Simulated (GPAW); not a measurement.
# Near-edge structure at the In K edge of InHO2 (Pnnm)

What does one-electron theory with a core hole give for the In K edge of InHO2 (Pnnm)?

Method: X-ray absorption from dipole matrix elements to empty bands, plane-wave PAW LDA, in GPAW 26.7.0.

### 1. The structure

Symmetry: Pnnm, No. 58, orthorhombic system. The conventional cell has a = 4.524 Å, b = 5.281 Å, c = 3.289 Å, α = 90.00°, β = 90.00°, γ = 90.00°. Nearest to In lie 6 O at 2.19 Å. Nearest to O lie 1 H at 1.21 Å and 3 In at 2.19 Å. H has 2 O at 1.21 Å nearest. Farther neighbours and most contacts between anions are not listed.

Coordinates:

```cif
data_structure
_symmetry_space_group_name_H-M 'P 1'
_symmetry_Int_Tables_number 1
_cell_length_a 4.5239
_cell_length_b 5.2806
_cell_length_c 3.2885
_cell_angle_alpha 90.000
_cell_angle_beta 90.000
_cell_angle_gamma 90.000
_cell_volume 78.56
loop_
_atom_site_label
_atom_site_type_symbol
_atom_site_fract_x
_atom_site_fract_y
_atom_site_fract_z
_atom_site_occupancy
In1 In 0.00000 0.00000 0.00000 1
In2 In 0.50000 0.50000 0.50000 1
O3 O 0.77966 0.63063 0.00000 1
O4 O 0.22034 0.36937 0.00000 1
O5 O 0.72034 0.13063 0.50000 1
O6 O 0.27966 0.86937 0.50000 1
H7 H 0.00000 0.50000 0.00000 1
H8 H 0.50000 0.00000 0.50000 1
```

### 2. The field without a hole

The ground state comes first: it tells whether the system has a gap, which decides how the excited electron is treated.

The input, scf.py:

```python
import numpy as np
from ase import Atoms
from ase.parallel import parprint, paropen
from gpaw import GPAW, PW, FermiDirac, Mixer, MixerDif, setup_paths
from gpaw.test import gen
setup_paths.insert(0, '.')
gen('In', name='nch1s', xcname='LDA', corehole=(1, 0, 0), write_xml=True)
from gpaw.mpi import world
world.barrier()

atoms = Atoms('In2O4H2',
    cell=[[4.52393272, 0, 0],
     [0, 5.28057867, 0],
     [0, 0, 3.28850539]],
    scaled_positions=[[0, 0, 0],
     [0.5, 0.5, 0.5],
     [0.77965593, 0.63063137, 0],
     [0.22034407, 0.36936863, 0],
     [0.72034407, 0.13063137, 0.5],
     [0.27965593, 0.86936863, 0.5],
     [0, 0.5, 0],
     [0.5, 0, 0.5]],
    pbc=True)
atoms.calc = calc = GPAW(legacy_gpaw=True, mode=PW(500, force_complex_dtype=True), xc='LDA', setups={0: 'nch1s'},
    kpts={'size': (6, 5, 8), 'gamma': True}, occupations=FermiDirac(0.05),
    charge=0, mixer=Mixer(0.1, 5, 50), maxiter=150,
    convergence={'density': 0.0001, 'eigenstates': 1e-6}, txt='scf.txt')
energy = atoms.get_potential_energy() + calc.get_reference_energy()
ef = calc.get_fermi_level()
out = dict(energy=energy, fermi=ef, forces=atoms.get_forces().tolist())
parprint(f'all-electron energy {energy:.4f} eV, Fermi level {ef:.4f} eV')
ev = np.array([[calc.get_eigenvalues(k, s) for k in range(len(calc.get_ibz_k_points()))] for s in range(calc.get_number_of_spins())])
out['homo'], out['lumo'], out['counts'] = ev[ev < ef].max(), ev[ev > ef].min(), sorted(set((ev < ef).sum((0, 2)).tolist()))
out['filled'] = (ev[:, 0] < ef).sum(1).tolist()
import json
with paropen('out.json', 'w') as f:
    json.dump(out, f)
```

Launch:

```sh
$ OMP_NUM_THREADS=1 mpirun -n 4 gpaw python scf.py
```

Numbers of over 12 decimals in the logs are rounded to 6 here.

Output:

```text
Input parameters:
  convergence: {density: 0.0001,
                eigenstates: 1e-06}
  kpts: {gamma: True,
         size: (6, 5, 8)}
  maxiter: 150
  mixer: {backend: pulay,
          beta: 0.1,
          method: separate,
          nmaxold: 5,
          weight: 50}
  mode: {ecut: 500.0,
         force_complex_dtype: True,
         name: pw}
  occupations: {fixmagmom: False,
                name: fermi-dirac,
                width: 0.05}
  setups: {0: nch1s}

Initialize ...

[... PAW data sets ...]

Reference energy: -327804.471033  # eV

Spin-paired calculation

[... convergence settings ...]
Symmetries present (total): 4
  [... symmetry matrices ...]

240 k-points: 6 x 5 x 8 Monkhorst-Pack grid + [1/12,0.000000,1/16]
80 k-points in the irreducible part of the Brillouin zone
       k-points in crystal coordinates                weights
   0:     0.00000000    0.00000000    0.00000000          1/240
   1:     0.00000000    0.00000000    0.12500000          2/240
   2:     0.00000000    0.00000000    0.25000000          2/240
   3:     0.00000000    0.00000000    0.37500000          2/240
   4:     0.00000000    0.00000000    0.50000000          1/240
   5:     0.00000000    0.20000000    0.00000000          2/240
   6:     0.00000000    0.20000000    0.12500000          4/240
   7:     0.00000000    0.20000000    0.25000000          4/240
   8:     0.00000000    0.20000000    0.37500000          4/240
   9:     0.00000000    0.20000000    0.50000000          2/240
          ...
  79:     0.50000000    0.40000000    0.50000000          2/240

Wave functions: Plane wave expansion
  Cutoff energy: 500.000 eV
  Number of coefficients (min, max): 1968, 2028
  Pulay-stress correction: 0.000000 eV/Ang^3 (de/decut=0.000000)
  Using FFTW library
  Wavefunction extrapolation:
    Improved wavefunction reuse through dual PAW basis

Occupation numbers: Fermi-Dirac:
  width: 0.0500  # eV

Eigensolver
   Davidson(niter=2)

Densities:
  Coarse grid: 24*28*18 grid
  Fine grid: 48*56*36 grid
  Total Charge: 0.000000

Density mixing:
  Method: separate
  Backend: pulay
  Linear mixing parameter: 0.1
  old densities: 5
  Width of damping distribution: 1.1
  Damping of long wavelength oscillations: 50

[... Hamiltonian set-up ...]
Number of atoms: 8
Number of atomic orbitals: 36
Number of bands in calculation: 36
Number of valence electrons: 52
Bands to converge: occupied

... initialized

Initializing position-dependent things.

Density initialized from atomic densities
Creating initial wave functions:
  36 bands from LCAO basis set

Positions:
   0 In     0.000000    0.000000    0.000000    ( 0.0000,  0.0000,  0.0000)
   1 In     2.261966    2.640289    1.644253    ( 0.0000,  0.0000,  0.0000)
   2 O      3.527111    3.330099    0.000000    ( 0.0000,  0.0000,  0.0000)
   3 O      0.996822    1.950480    0.000000    ( 0.0000,  0.0000,  0.0000)
   4 O      3.258788    0.689809    1.644253    ( 0.0000,  0.0000,  0.0000)
   5 O      1.265145    4.590769    1.644253    ( 0.0000,  0.0000,  0.0000)
   6 H      0.000000    2.640289    0.000000    ( 0.0000,  0.0000,  0.0000)
   7 H      2.261966    0.000000    1.644253    ( 0.0000,  0.0000,  0.0000)

Unit cell:
           periodic     x           y           z      points  spacing
  1. axis:    yes    4.523933    0.000000    0.000000    24     0.1885
  2. axis:    yes    0.000000    5.280579    0.000000    28     0.1886
  3. axis:    yes    0.000000    0.000000    3.288505    18     0.1827

  Lengths:   4.523933   5.280579   3.288505
  Angles:   90.000000  90.000000  90.000000

Effective grid spacing dv^(1/3) = 0.1866

iter:   1   -52.954460
iter:   2   -50.471902   -1.17  -0.93
iter:   3   -47.999507   -0.72  -1.04
iter:   4   -47.894930   -2.43  -1.41
iter:   5   -47.860722   -2.73  -1.77
iter:   6   -47.862561   -3.21  -2.59
iter:   7   -47.854887c  -3.85  -2.41
iter:   8   -47.854694c  -4.67  -3.02
iter:   9   -47.854781c  -5.17  -3.35
iter:  10   -47.854648c  -5.45  -3.38
iter:  11   -47.854652c  -6.13c -4.03c

Converged after 11 iterations.

Dipole moment: (0.000000, -0.000000, -0.000000) |e|*Ang

Energy contributions relative to reference atoms: (reference = -327804.471033)

Kinetic:        +72.518447
Potential:      -66.549581
External:        +0.000000
XC:             -53.833625
Entropy (-ST):   -0.000000
Local:           +0.010108
SIC:             +0.000000
--------------------------
Free energy:    -47.854652
Extrapolated:   -47.854652

Showing only first 2 kpts
 Kpt  Band  Eigenvalues  Occupancy
  0    24      4.34826    2.00000
  0    25      4.41791    2.00000
  0    26      6.31749    0.00000
  0    27     11.04502    0.00000

  1    24      4.10279    2.00000
  1    25      4.30041    2.00000
  1    26      7.04428    0.00000
  1    27     11.27619    0.00000

Fermi level: 5.44552

Gap: 1.900 eV
Transition (v -> c):
  (s=0, k=0, n=25, [0.00, 0.00, 0.00]) -> (s=0, k=0, n=26, [0.00, 0.00, 0.00])
No difference between direct/indirect transitions

Forces in eV/Ang:
  0 In    0.00000    0.00000    0.00000
  1 In    0.00000    0.00000    0.00000
  2 O    -0.15192    0.08480    0.00000
  3 O     0.15192   -0.08480    0.00000
  4 O     0.15192    0.08480    0.00000
  5 O    -0.15192   -0.08480    0.00000
  6 H     0.00000    0.00000    0.00000
  7 H     0.00000    0.00000    0.00000
Scalar-relativistic atomic LDA calculation for In (Indium, Z=49)
Core hole in 1s state (1s occupation: 2.0)
750 radial gridpoints.
|------------------------------------------------|
|------------------------------------------------|
[... the atom generator's iteration count ...]

Energy contributions:
-------------------------
Kinetic:    +6115.706985
XC:          -154.227029
Potential: -11835.281838
-------------------------
Total:      -5873.801881

state      eigenvalue         ekin         rmax
-----------------------------------------------
1s^2.0 : -1017.581163  1293.631098        0.019
2s^2.0 :  -152.446255   268.061049        0.109
2p^6.0 :  -137.031768   255.000706        0.087
3s^2.0 :   -28.909165    75.654698        0.316
3p^6.0 :   -23.842856    70.276235        0.309
3d^10.0:   -15.913640    63.755979        0.258
4s^2.0 :    -4.386138    20.023956        0.769
4p^6.0 :    -2.868927    16.821852        0.815
4d^10.0:    -0.688051    10.519707        0.931
5s^2.0 :    -0.311406     2.273089        2.145
5p^1.0 :    -0.099218     1.069591        2.831
-----------------------------------------------
(units: Bohr and Hartree)

Generating PAW setup
Kinetic energy of the core from tauc = 6169.397021903887
Cutoffs:
rc(s)=2.240
rc(p)=2.350
rc(d)=2.170
rc(vbar)=2.230
rc(comp)=2.150
rc(nct)=2.350

Kinetic energy of the core states: 6004.894149
Charge: 0.0
Core electrons: 36.0
Valence electrons: 13.0
Pseudo-core charge: 0.566428
Shape function alpha=2.163
Pseudo-electron charge 6.831912
state    eigenvalue         norm
--------------------------------
5s(2) :    -0.311406     1.087807
*s    :     0.688594
5p(1) :    -0.099218     1.008179
*p    :     0.900782
4d(10):    -0.688051     0.308169
*d    :     0.311949
--------------------------------

Diagonalizing with gridspacing h=0.050

state   all-electron     PAW
-------------------------------
5s:      -0.311406    -0.312130
5p:      -0.099218    -0.099945
4d:      -0.688051    -0.689005
*f:                    0.063553
-------------------------------
all-electron energy -327852.3257 eV, Fermi level 5.4455 eV
```

It took 20 s on 4 MPI ranks of Intel Xeon Platinum 8488C (Sapphire Rapids), shared host; peak memory 0.24 GiB.

The mesh shows a gap of 1.90 eV, so the hole is first treated in a charged cell, without the excited electron.

### 3. Spectrum without a core hole, In atom 1

This cheap baseline ignores the attraction of the hole: it shows the absorber's empty states as they are in the ground state. The data set with a hole of occupation 0 only carries the core orbital.

The absorber has 6 O at 2.19 Å (octahedral, site symmetry 2/m).

The input, xas.py:

```python
import numpy as np
from ase import Atoms
from ase.parallel import parprint, paropen
from gpaw import GPAW, PW, FermiDirac, Mixer, MixerDif, setup_paths
from gpaw.test import gen
setup_paths.insert(0, '.')
gen('In', name='nch1s', xcname='LDA', corehole=(1, 0, 0), write_xml=True)
from gpaw.mpi import world
world.barrier()

atoms = Atoms('In2O4H2',
    cell=[[4.52393272, 0, 0],
     [0, 5.28057867, 0],
     [0, 0, 3.28850539]],
    scaled_positions=[[0, 0, 0],
     [0.5, 0.5, 0.5],
     [0.77965593, 0.63063137, 0],
     [0.22034407, 0.36936863, 0],
     [0.72034407, 0.13063137, 0.5],
     [0.27965593, 0.86936863, 0.5],
     [0, 0.5, 0],
     [0.5, 0, 0.5]],
    pbc=True)
atoms.calc = calc = GPAW(legacy_gpaw=True, mode=PW(500, force_complex_dtype=True), xc='LDA', setups={0: 'nch1s'},
    kpts={'size': (6, 5, 8), 'gamma': True}, occupations=FermiDirac(0.02),
    charge=0, mixer=Mixer(0.1, 5, 50), maxiter=150,
    convergence={'density': 0.0001, 'eigenstates': 1e-6}, txt='scf.txt')
energy = atoms.get_potential_energy() + calc.get_reference_energy()
ef = calc.get_fermi_level()
out = dict(energy=energy, fermi=ef, forces=atoms.get_forces().tolist())
parprint(f'all-electron energy {energy:.4f} eV, Fermi level {ef:.4f} eV')
ev = np.array([[calc.get_eigenvalues(k, s) for k in range(len(calc.get_ibz_k_points()))] for s in range(calc.get_number_of_spins())])
out['homo'], out['lumo'], out['counts'] = ev[ev < ef].max(), ev[ev > ef].min(), sorted(set((ev < ef).sum((0, 2)).tolist()))
out['filled'] = (ev[:, 0] < ef).sum(1).tolist()

from ase.units import Ha
from gpaw.xas import dipole_matrix_elements
nb = int(calc.get_number_of_electrons() / 2) + 50
top, nb = nb, nb + 8 + nb // 12
nscf = calc.fixed_density(kpts={'size': (4, 4, 6), 'gamma': True}, nbands=nb,
    convergence={'bands': top, 'eigenstates': 5e-3}, maxiter=60, txt='nscf.txt')
cell = atoms.cell.array
ops = [cell.T @ U.T @ np.linalg.inv(cell.T) for U in nscf.wfs.kd.symmetry.op_scc]
filled = [26]  # bands filled in the ground state, by spin
E = np.arange(-25, 34, 0.1)
fwhm = np.interp(E, [4, 25], [7.91, 7.91])
Y, X, zero, highest = 0, 0, 1e9, 1e9
for spin in range(nscf.get_number_of_spins()):
    wfs = nscf.wfs
    mine = wfs.bd.get_slice()  # this rank's bands
    A = dipole_matrix_elements(wfs.setups[0])
    eps = np.zeros((wfs.kd.nibzkpts, nb))
    d = np.zeros((3, A.shape[1], wfs.kd.nibzkpts, nb), complex)
    for kpt in wfs.kpt_u:
        if kpt.s == spin and 0 in kpt.P_ani:
            eps[kpt.k, mine] = kpt.eps_n * Ha
            d[:, :, kpt.k, mine] = (kpt.weight * wfs.nspins / 2) ** 0.5 * np.inner(A, kpt.P_ani[0])
    world.sum(eps)
    world.sum(d)
    T = np.einsum('amkn,bmkn->abkn', d, d.conj()).real
    T = sum(np.einsum('ai,ijkn,bj->abkn', R, T, R) for R in ops) / len(ops)
    empty = np.ones_like(eps, bool) & (np.arange(nb) >= filled[spin])
    zero, highest = min(zero, eps[empty].min()), min(highest, eps[:, top - 1].min())
    lines = [(eps, T, empty)] if spin == 0 else lines + [(eps, T, empty)]
for eps, T, empty in lines:
    f = np.einsum('aakn->akn', T).reshape(3, -1)
    x = eps.ravel() - zero
    w = np.interp(x, E, fwhm) / 2.35482
    g = np.exp(-0.5 * ((E[:, None] - x) / w) ** 2) / (w * (2 * np.pi) ** 0.5)
    Y = Y + (f * empty.ravel()) @ g.T
    X = X + (f * ~empty.ravel()) @ g.T
out.update(E=E.round(2).tolist(), xas=Y.tolist(), xes=X.tolist(), zero=zero, valid=highest - zero, nk=len(eps), nb=nb)
for i in range(0, len(E), 10):
    parprint(f'{E[i]:7.2f}', *(f'{v:10.3e}' for v in Y[:, i]))
import json
with paropen('out.json', 'w') as f:
    json.dump(out, f)
```

Launch:

```sh
$ OMP_NUM_THREADS=1 mpirun -n 4 gpaw python xas.py
```

Output:

```text
Input parameters:
  convergence: {density: 0.0001,
                eigenstates: 1e-06}
  kpts: {gamma: True,
         size: (6, 5, 8)}
  maxiter: 150
  mixer: {backend: pulay,
          beta: 0.1,
          method: separate,
          nmaxold: 5,
          weight: 50}
  mode: {ecut: 500.0,
         force_complex_dtype: True,
         name: pw}
  occupations: {fixmagmom: False,
                name: fermi-dirac,
[...]
*d    :     0.311949
--------------------------------

Diagonalizing with gridspacing h=0.050

state   all-electron     PAW
-------------------------------
5s:      -0.311406    -0.312130
5p:      -0.099218    -0.099945
4d:      -0.688051    -0.689005
*f:                    0.063553
-------------------------------
all-electron energy -327852.3257 eV, Fermi level 4.9197 eV
[...]
32.00  1.329e-08  1.243e-08  1.155e-08
  33.00  1.314e-08  1.241e-08  1.127e-08
[key lines of the parts left out:]
Converged after 11 iterations.
Dipole moment: (0.000000, -0.000000, -0.000000) |e|*Ang
Free energy:    -47.854652
Fermi level: 4.91972
```

The job ended after 33 s (4 MPI ranks; peak memory 0.32 GiB).

The In K spectrum, In atom 1, no core hole (energy from the lowest empty level; intensity scaled to a mean of 1 over the first 20 eV; polarised curves are means over the symmetry-equivalent atoms):

```csv
E (eV),isotropic,ε ∥ x,ε ∥ y,ε ∥ z
-2.0,0.03,0.04,0.03,0.02
-1.5,0.04,0.05,0.04,0.03
-1.0,0.06,0.07,0.06,0.04
-0.5,0.08,0.10,0.08,0.06
0.0,0.10,0.13,0.11,0.08
0.5,0.13,0.17,0.14,0.10
1.0,0.17,0.21,0.18,0.13
1.5,0.22,0.27,0.23,0.16
2.0,0.27,0.33,0.28,0.21
2.5,0.34,0.40,0.35,0.26
3.0,0.41,0.48,0.42,0.32
3.5,0.49,0.56,0.51,0.39
4.0,0.57,0.65,0.60,0.47
4.5,0.67,0.75,0.70,0.56
5.0,0.77,0.84,0.80,0.66
5.5,0.87,0.94,0.90,0.77
6.0,0.98,1.03,1.01,0.89
6.5,1.08,1.12,1.11,1.01
7.0,1.18,1.21,1.20,1.13
7.5,1.27,1.28,1.28,1.25
8.0,1.35,1.34,1.35,1.36
8.5,1.42,1.40,1.41,1.46
9.0,1.48,1.44,1.45,1.55
9.5,1.52,1.46,1.48,1.62
10.0,1.54,1.47,1.49,1.67
10.5,1.55,1.47,1.49,1.69
11.0,1.55,1.46,1.48,1.70
11.5,1.53,1.44,1.46,1.68
12.0,1.49,1.41,1.43,1.65
12.5,1.45,1.37,1.39,1.59
13.0,1.40,1.32,1.35,1.52
13.5,1.34,1.27,1.31,1.44
14.0,1.28,1.22,1.27,1.36
14.5,1.23,1.17,1.24,1.27
15.0,1.17,1.12,1.20,1.19
15.5,1.11,1.07,1.16,1.11
16.0,1.06,1.02,1.13,1.04
16.5,1.02,0.98,1.09,0.98
17.0,0.97,0.94,1.06,0.92
17.5,0.94,0.91,1.02,0.88
18.0,0.91,0.88,0.99,0.85
18.5,0.88,0.86,0.96,0.83
19.0,0.86,0.84,0.92,0.82
19.5,0.84,0.82,0.89,0.81
20.0,0.82,0.80,0.86,0.80
20.5,0.81,0.79,0.83,0.80
21.0,0.79,0.78,0.80,0.80
21.5,0.78,0.77,0.77,0.80
22.0,0.77,0.77,0.75,0.79
22.5,0.76,0.76,0.72,0.79
23.0,0.75,0.76,0.70,0.79
23.5,0.74,0.76,0.69,0.78
24.0,0.73,0.75,0.67,0.78
24.5,0.72,0.75,0.66,0.77
25.0,0.72,0.74,0.65,0.76
25.5,0.71,0.74,0.64,0.74
26.0,0.70,0.73,0.63,0.73
26.5,0.69,0.73,0.63,0.71
27.0,0.68,0.72,0.62,0.70
27.5,0.67,0.71,0.62,0.68
28.0,0.66,0.70,0.62,0.66
28.5,0.65,0.69,0.61,0.64
29.0,0.64,0.68,0.61,0.62
29.5,0.63,0.67,0.60,0.61
30.0,0.62,0.66,0.60,0.59
30.5,0.61,0.65,0.60,0.58
31.0,0.60,0.64,0.60,0.57
31.5,0.60,0.64,0.59,0.56
32.0,0.59,0.63,0.59,0.55
```

Main maxima below 30 eV (height): 10.6 eV (1.55). A K edge sees empty p states on the absorber.

The same matrix elements for filled bands give the In K emission of In atom 1 (ground-state approximation; energy from the lowest empty level, largest value 1):

| E (eV) | emission |
| --- | --- |
| -24.00 | 0.03 |
| -23.25 | 0.04 |
| -22.50 | 0.05 |
| -21.75 | 0.06 |
| -21.00 | 0.07 |
| -20.25 | 0.08 |
| -19.50 | 0.09 |
| -18.75 | 0.10 |
| -18.00 | 0.10 |
| -17.25 | 0.09 |
| -16.50 | 0.09 |
| -15.75 | 0.08 |
| -15.00 | 0.08 |
| -14.25 | 0.08 |
| -13.50 | 0.09 |
| -12.75 | 0.11 |
| -12.00 | 0.15 |
| -11.25 | 0.20 |
| -10.50 | 0.27 |
| -9.75 | 0.36 |
| -9.00 | 0.46 |
| -8.25 | 0.58 |
| -7.50 | 0.70 |
| -6.75 | 0.82 |
| -6.00 | 0.91 |
| -5.25 | 0.97 |
| -4.50 | 1.00 |
| -3.75 | 0.98 |
| -3.00 | 0.92 |
| -2.25 | 0.83 |
| -1.50 | 0.71 |
| -0.75 | 0.59 |
| 0.00 | 0.46 |
| 0.75 | 0.35 |
| 1.50 | 0.25 |
| 2.25 | 0.17 |
| 3.00 | 0.11 |

Emission maxima: -4.4 eV (1.00).

### 4. Reference energy of the supercell

The photon energy needs a difference of total energies, so the cell and mesh of the coming hole run are first run without a hole.

scf.py: that of step 2 with these lines changed.

```diff
@@ -10,17 +10,25 @@
 
-atoms = Atoms('In2O4H2',
-    cell=[[4.52393272, 0, 0],
-     [0, 5.28057867, 0],
-     [0, 0, 3.28850539]],
+atoms = Atoms('In4O8H4',
+    cell=[[-4.52393272, 0, -3.28850539],
+     [4.52393272, 0, -3.28850539],
+     [0, -5.28057867, -3.28850539]],
     scaled_positions=[[0, 0, 0],
-     [0.5, 0.5, 0.5],
-     [0.77965593, 0.63063137, 0],
-     [0.22034407, 0.36936863, 0],
-     [0.72034407, 0.13063137, 0.5],
-     [0.27965593, 0.86936863, 0.5],
-     [0, 0.5, 0],
-     [0.5, 0, 0.5]],
+     [0.5, 0.5, 0],
+     [0.75, 0.25, 0.5],
+     [0.25, 0.75, 0.5],
+     [0.92548772, 0.70514365, 0.36936863],
+     [0.42548772, 0.20514365, 0.36936863],
+     [0.07451228, 0.29485635, 0.63063137],
+     [0.57451228, 0.79485635, 0.63063137],
+     [0.45514365, 0.17548772, 0.86936863],
+     [0.95514365, 0.67548772, 0.86936863],
+     [0.04485635, 0.32451228, 0.13063137],
+     [0.54485635, 0.82451228, 0.13063137],
+     [0.25, 0.25, 0.5],
+     [0.75, 0.75, 0.5],
+     [0.5, 0, 0],
+     [0, 0.5, 0]],
     pbc=True)
 atoms.calc = calc = GPAW(legacy_gpaw=True, mode=PW(500, force_complex_dtype=True), xc='LDA', setups={0: 'nch1s'},
-    kpts={'size': (6, 5, 8), 'gamma': True}, occupations=FermiDirac(0.05),
+    kpts={'size': (4, 4, 4), 'gamma': True}, occupations=FermiDirac(0.02),
     charge=0, mixer=Mixer(0.1, 5, 50), maxiter=150,
```

Launch:

```sh
$ OMP_NUM_THREADS=1 mpirun -n 4 gpaw python scf.py
```

Output:

```text
Input parameters:
  convergence: {density: 0.0001,
                eigenstates: 1e-06}
  kpts: {gamma: True,
         size: (4, 4, 4)}
  maxiter: 150
  mixer: {backend: pulay,
          beta: 0.1,
          method: separate,
          nmaxold: 5,
          weight: 50}
  mode: {ecut: 500.0,
         force_complex_dtype: True,
         name: pw}
  occupations: {fixmagmom: False,
                name: fermi-dirac,
[...]
warnings.warn(
<dir> UserWarning: Using symmetrized grid: (35,35,35).

  warnings.warn('Using symmetrized grid: ({},{},{}).\n'.format(*N_c))
<dir> UserWarning: Using symmetrized grid: (35,35,35).

  warnings.warn('Using symmetrized grid: ({},{},{}).\n'.format(*N_c))
<dir> UserWarning: Using symmetrized grid: (35,35,35).

  warnings.warn('Using symmetrized grid: ({},{},{}).\n'.format(*N_c))
all-electron energy -655704.6578 eV, Fermi level 4.9197 eV
[key lines of the parts left out:]
Converged after 12 iterations.
Dipole moment: (0.000000, 0.000000, 0.000000) |e|*Ang
Free energy:    -95.715716
Fermi level: 4.91974
```

The job ended after 39 s (4 MPI ranks; peak memory 0.32 GiB; 2.6 min of CPU time).

Reference energy: -655704.658 eV with the cores included.

(Continued in part 2 of 2.)

[Banner, clock and machine lines of the logs are left out without a mark of their own.]

[Logs are printed without paths, hosts, clocks, repeated set-up lines and the standing remarks that a program may print on its own settings, such as how far it seeks lower states.]

[Hosts, paths, dates, database ids (printed as entryN), source tags and the programs' standing remarks are cut or masked in the printed files.]

[Lists of maxima count a maximum above −3 eV only where it reaches 4 % of the highest in the window and stands out from its surroundings by 2 % of it (1.5 % where it reaches 55 %); shoulders and weaker maxima are passed over, and of the rest the first, up to two pre-edge ones and the few strongest are named.]
